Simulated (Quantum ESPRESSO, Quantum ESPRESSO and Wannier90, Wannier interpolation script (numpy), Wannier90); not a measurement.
**Strain and the Hall conductivities of HfCo**

Aim: follow the Hall conductivities of HfCo as the cell is strained.

Calculated with Quantum ESPRESSO and Wannier90; PBE, plane waves, spinors with spin–orbit coupling; Wannier interpolation.

Most raw output is cut from this account.

### Step 1. The starting structure

Symmetry: Pm-3m, No. 221, cubic system. The conventional cell has a = 3.164 Å, b = 3.164 Å, c = 3.164 Å, α = 90.00°, β = 90.00°, γ = 90.00°. Hf has 8 Co at 2.74 Å nearest. Nearest to Co lie 8 Hf at 2.74 Å. Farther neighbours are not listed.

The cell is taken from the Crystallography Open Database. 

### Step 2. SCF on spinors, Quantum ESPRESSO

Anomalous and spin Hall currents need spin–orbit coupling here, so the states are spinors from the start. The run fixes the density and the energy scale for the windows of the Wannier step. With the coupling on, the direction of the moments lowers the symmetry and decides which components may be finite.

Starting order: parallel moments, majority spin along (0.00, 0.00, 1.00).

File scf.in:

```
&control
  calculation = 'scf', prefix = 'w', outdir = './tmp', pseudo_dir = './pseudo'
/
&system
  ibrav = 0, nat = 2, ntyp = 2
  ecutwfc = 82
  occupations = 'smearing', smearing = 'fd', degauss = 0.003675
  nbnd = 55
  noncolin = .true., lspinorb = .true.
  starting_magnetization(2) = 0.176, angle1(2) = 0.0000, angle2(2) = 0.0000
/
&electrons
  conv_thr = 1e-09, mixing_beta = 0.4, mixing_mode = 'plain', electron_maxstep = 100
/
CELL_PARAMETERS angstrom
 3.16400000 0.00000000 0.00000000
 0.00000000 3.16400000 0.00000000
 0.00000000 0.00000000 3.16400000
ATOMIC_SPECIES
 Hf 1.0 Hf.upf
 Co 1.0 Co.upf
ATOMIC_POSITIONS crystal
 Hf 0.50000000 0.50000000 0.50000000
 Co 0.00000000 0.00000000 0.00000000
K_POINTS automatic
 7 7 7 0 0 0
```

Run with:

```console
> OMP_NUM_THREADS=1 mpirun -n 4 pw.x -nk 4 -in scf.in > scf.out
```

The job ended after 56 s (4 MPI ranks of Arm Neoverse V2, shared host; 3.7 min of CPU time).

Numbers from this step:

| Quantity | Value |
| --- | --- |
| Fermi energy | 17.14 eV |
| magnetization | 0, 0, 0.79 μB |
| absolute magnetization | 1.06 μB |

The run ends ferromagnetic, in the typed pattern.

### Step 3. States on the Wannier mesh

This interface needs every point of a uniform mesh, without symmetry, and many empty states for the outer window.

File nscf.in:

```
&control
  calculation = 'nscf', prefix = 'w', outdir = './tmp', pseudo_dir = './pseudo', verbosity = 'low'
/
&system
  ibrav = 0, nat = 2, ntyp = 2
  ecutwfc = 82
  occupations = 'smearing', smearing = 'fd', degauss = 0.003675
  nbnd = 90
  noncolin = .true., lspinorb = .true.
  starting_magnetization(2) = 0.176, angle1(2) = 0.0000, angle2(2) = 0.0000
  nosym = .true., noinv = .true.
/
&electrons
  conv_thr = 1e-09, mixing_beta = 0.4, mixing_mode = 'plain', electron_maxstep = 100, diago_full_acc = .true.
/
CELL_PARAMETERS angstrom
 3.16400000 0.00000000 0.00000000
 0.00000000 3.16400000 0.00000000
 0.00000000 0.00000000 3.16400000
ATOMIC_SPECIES
 Hf 1.0 Hf.upf
 Co 1.0 Co.upf
ATOMIC_POSITIONS crystal
 Hf 0.50000000 0.50000000 0.50000000
 Co 0.00000000 0.00000000 0.00000000
K_POINTS crystal
64
 0.0000000000 0.0000000000 0.0000000000 0.01562500
 0.0000000000 0.0000000000 0.2500000000 0.01562500
 0.0000000000 0.0000000000 0.5000000000 0.01562500
 ... (the rest of the uniform mesh)
```

Run with:

```console
> OMP_NUM_THREADS=1 mpirun -n 4 pw.x -nk 4 -in nscf.in > nscf.out
```

It took 1.7 min on 4 MPI ranks.

### Step 4. Overlaps, projections and spin matrices

Overlaps between neighbouring points give spreads and the position operator; the spin matrices serve the spin current.

File pw2wan.in:

```
&inputpp
  outdir = './tmp', prefix = 'w', seedname = 'w'
  write_mmn = .true., write_amn = .true., write_spn = .true., spn_formatted = .true.
/
```

Run with:

```console
> OMP_NUM_THREADS=1 mpirun -n 4 pw2wannier90.x -in pw2wan.in > pw2wannier90.out
```

It took 21 s on 4 MPI ranks.

### Step 5. Wannier90

The subspace is chosen for smoothness across the zone with the frozen states kept; with no localisation steps the functions are the projections of the trial orbitals on that subspace.

File w.win:

```
num_wann = 36
num_bands = 74
exclude_bands = 1-16
dis_win_max = 58.45
dis_froz_max = 20.14
dis_num_iter = 100
dis_conv_tol = 1e-7
dis_mix_ratio = 0.8
num_iter = 0
conv_tol = 1e-6
conv_window = 4
num_print_cycles = 50
guiding_centres = true
spinors = true
spn_formatted = true
write_u_matrices = true
begin projections
f=0.500000,0.500000,0.500000:s;p;d
f=0.000000,0.000000,0.000000:s;p;d
end projections
begin unit_cell_cart
ang
 3.16400000 0.00000000 0.00000000
 0.00000000 3.16400000 0.00000000
 0.00000000 0.00000000 3.16400000
end unit_cell_cart
begin atoms_frac
Hf 0.50000000 0.50000000 0.50000000
Co 0.00000000 0.00000000 0.00000000
end atoms_frac
mp_grid = 4 4 4
begin kpoints
 0.0000000000 0.0000000000 0.0000000000
 0.0000000000 0.0000000000 0.2500000000
 0.0000000000 0.0000000000 0.5000000000
 ... (the rest of the uniform mesh)
end kpoints
```

Run with:

```console
> OMP_NUM_THREADS=1 mpirun -n 4 wannier90.x w > wannier90.out
```

Read from the output:

```yaml
gauge_invariant_spread: 28.52 Å²
diagonal_spread: 7.07e-4 Å²
off_diagonal_spread: 21.73 Å²
total_spread: 50.25 Å²
```

### Step 6. Interpolation on dense meshes

Now the model is summed over the zone. Several meshes show the convergence; the finer ones use the symmetry of the state to skip equivalent points.

A script takes Wannier90's subspace and gauge as they are, with no iterations of its own, and reads the exact spin matrices. Pairs of states closer than 0.02 eV are damped in the spin and orbital sums (the key broadening serves the optics alone). Meshes are rounded to multiples of the Wannier mesh, and the results are averaged over the point group, which imposes its zeros and equalities. The key l_leaves_out drops the listed p shells from the orbital operator. Vectors are given as (σ_yz, σ_zx, σ_xy). The axis is that of the majority spin, which the programs print as a positive magnetization (up less down electrons); the magnetic moment of electrons points against their spin, so papers that count along it give the other sign.

File berry.in:

```
seed = w
model = wannier90
reduce_mesh = true
fermi_energy = 17.14271
temperature = 200
threads = 4
electrons = 13
moments = 0.000 -0.000 -0.050  0.000 0.000 0.920
meshes = 32 32 32  68 68 68  100 100 100
outer_window = 8.66 58.45
frozen_window = 8.66 20.14
l_leaves_out = 2 5  # p shells of the metals
broadening = 0.05
plane = -0.0 -0.5 -0.5  0 1 0  0 0 1
plane_points = 61
node_window = 0.2
node_mesh = 14
```

Run with:

```console
> python berry.py berry.in
```

It took 97 s on 4 threads; peak memory 0.36 GiB.

The model could not be held against a path, so its sums are not taken as properties.

Read from the output:

```
least singular value of the projections : 0.05206
```

### Step 7. SCF on spinors, Quantum ESPRESSO

The cell is changed (axial strain -0.040, counted from the unstrained cell), and the chain is run anew.

Starting order: parallel moments, majority spin along (0.00, 0.00, 1.00).

The cell differs from the one that the last finished run ended in (a 3.164 → 3.229 Å, b 3.164 → 3.229 Å, c 3.164 → 3.037 Å).

scf.in, as its differences from that of step 2:

```diff
@@ -15,5 +15,5 @@
 CELL_PARAMETERS angstrom
- 3.16400000 0.00000000 0.00000000
- 0.00000000 3.16400000 0.00000000
- 0.00000000 0.00000000 3.16400000
+ 3.22924398 0.00000000 0.00000000
+ 0.00000000 3.22924398 0.00000000
+ 0.00000000 0.00000000 3.03744000
 ATOMIC_SPECIES
```

Run with:

```console
> OMP_NUM_THREADS=1 mpirun -n 4 pw.x -nk 4 -in scf.in > scf.out
```

The job ended after 56 s (4 MPI ranks).

Numbers from this step:

```yaml
fermi_energy: 17.07 eV
magnetization: 0, 0, 0.75 μB
absolute_magnetization: 1.04 μB
```

The run ends ferromagnetic, in the typed pattern.

### Step 8. Wannier90

Wannier90 is run for this member, with no localisation steps.

File w.win:

```
num_wann = 36
num_bands = 74
exclude_bands = 1-16
dis_win_max = 58.62
dis_froz_max = 20.07
dis_num_iter = 100
dis_conv_tol = 1e-7
dis_mix_ratio = 0.8
num_iter = 0
conv_tol = 1e-6
conv_window = 4
num_print_cycles = 50
guiding_centres = true
spinors = true
spn_formatted = true
write_u_matrices = true
begin projections
f=0.500000,0.500000,0.500000:s;p;d
f=0.000000,0.000000,0.000000:s;p;d
end projections
begin unit_cell_cart
ang
 3.22924398 0.00000000 0.00000000
 0.00000000 3.22924398 0.00000000
 0.00000000 0.00000000 3.03744000
end unit_cell_cart
begin atoms_frac
Hf 0.50000000 0.50000000 0.50000000
Co 0.00000000 0.00000000 0.00000000
end atoms_frac
mp_grid = 4 4 5
begin kpoints
 0.0000000000 0.0000000000 0.0000000000
 0.0000000000 0.0000000000 0.2000000000
 0.0000000000 0.0000000000 0.4000000000
 ... (the rest of the uniform mesh)
end kpoints
```

Run with:

```console
> OMP_NUM_THREADS=1 mpirun -n 4 wannier90.x w > wannier90.out
```

This step gave:

| Item | Value |
| --- | --- |
| gauge-invariant spread | 28.92 Å² |
| diagonal spread | 6.95e-4 Å² |
| off-diagonal spread | 22.12 Å² |
| total spread | 51.04 Å² |

Interpolated by postw90 (geninterp) along a path through the zone, the model misses the run's bands near the Fermi energy by 16 meV r.m.s. (81 meV at most).

### Step 9. Sums over the zone

The same sums are made on Wannier90's model.

File berry.in:

```
seed = w
model = wannier90
reduce_mesh = true
fermi_energy = 17.07450
temperature = 200
threads = 4
electrons = 13
moments = 0.000 -0.000 -0.056  0.000 0.000 0.890
meshes = 28 28 35  60 60 75  92 92 115
outer_window = 8.65 58.62
frozen_window = 8.65 20.07
l_leaves_out = 2 5  # p shells of the metals
broadening = 0.05
plane = -0.0 -0.5 -0.5  0 1 0  0 0 1
plane_points = 61
node_window = 0.2
node_mesh = 14
```

Run with:

```console
> python berry.py berry.in
```

The job ended after 97 s (4 threads; peak memory 0.43 GiB; 5.7 min of CPU time).

Counting electrons on the dense mesh moves the Fermi energy by -37 meV from the typed one; the mesh and smearing of the self-consistent run and the miss of the model all enter. All sums of the script use the moved value.

The model follows the run's bands within 1.5 eV of the Fermi energy to 16 meV r.m.s. and 81 meV at worst, inside the 50 and 400 meV that were set as limits.

On the meshes from coarse to fine the Hall conductivity along the spin axis at 200 K reads 94, 56 and 80 S/cm. The last step changes it by about 30 %, so the sum is not converged.

On the meshes from coarse to fine the spin Hall component z:xy at 200 K reads 420, 432 and 429 (hbar/e) S/cm. The last step changes it by under 1 %, so at the Fermi energy the sum has settled for this model.

### Step 10. Results

| Property | Result |
| --- | --- |
| comparison | none obtained |

In words: Fewer than two runs gave values that stand (unstrained: the model could not be checked on a path, volume strain -0.030: the model could not be checked on a path, axial strain +0.020: the model could not be checked on a path and volume strain -0.060: the model could not be checked on a path), so the series gives no comparison. In doubt for axial strain -0.040: the Hall value (not converged in the mesh).

[Logs and program files are shortened in this print: banners, set-up blocks, solver, clock and traceback lines can be left out without a mark of their own.]

[Logs are printed without paths, hosts, clocks, repeated set-up lines and the standing remarks that a program may print on its own settings, such as how far it seeks lower states.]

[Hosts, paths, dates, database ids (printed as entryN), source tags and the programs' standing remarks are cut or masked in the printed files.]

[Where a cell is said to come from a database of computed structures, the database is the Materials Project.]

[Lattice constants of own cells that a recipe calls measured were typed without a cited source.]

[This study's Quantum ESPRESSO runs used version 7.5.]
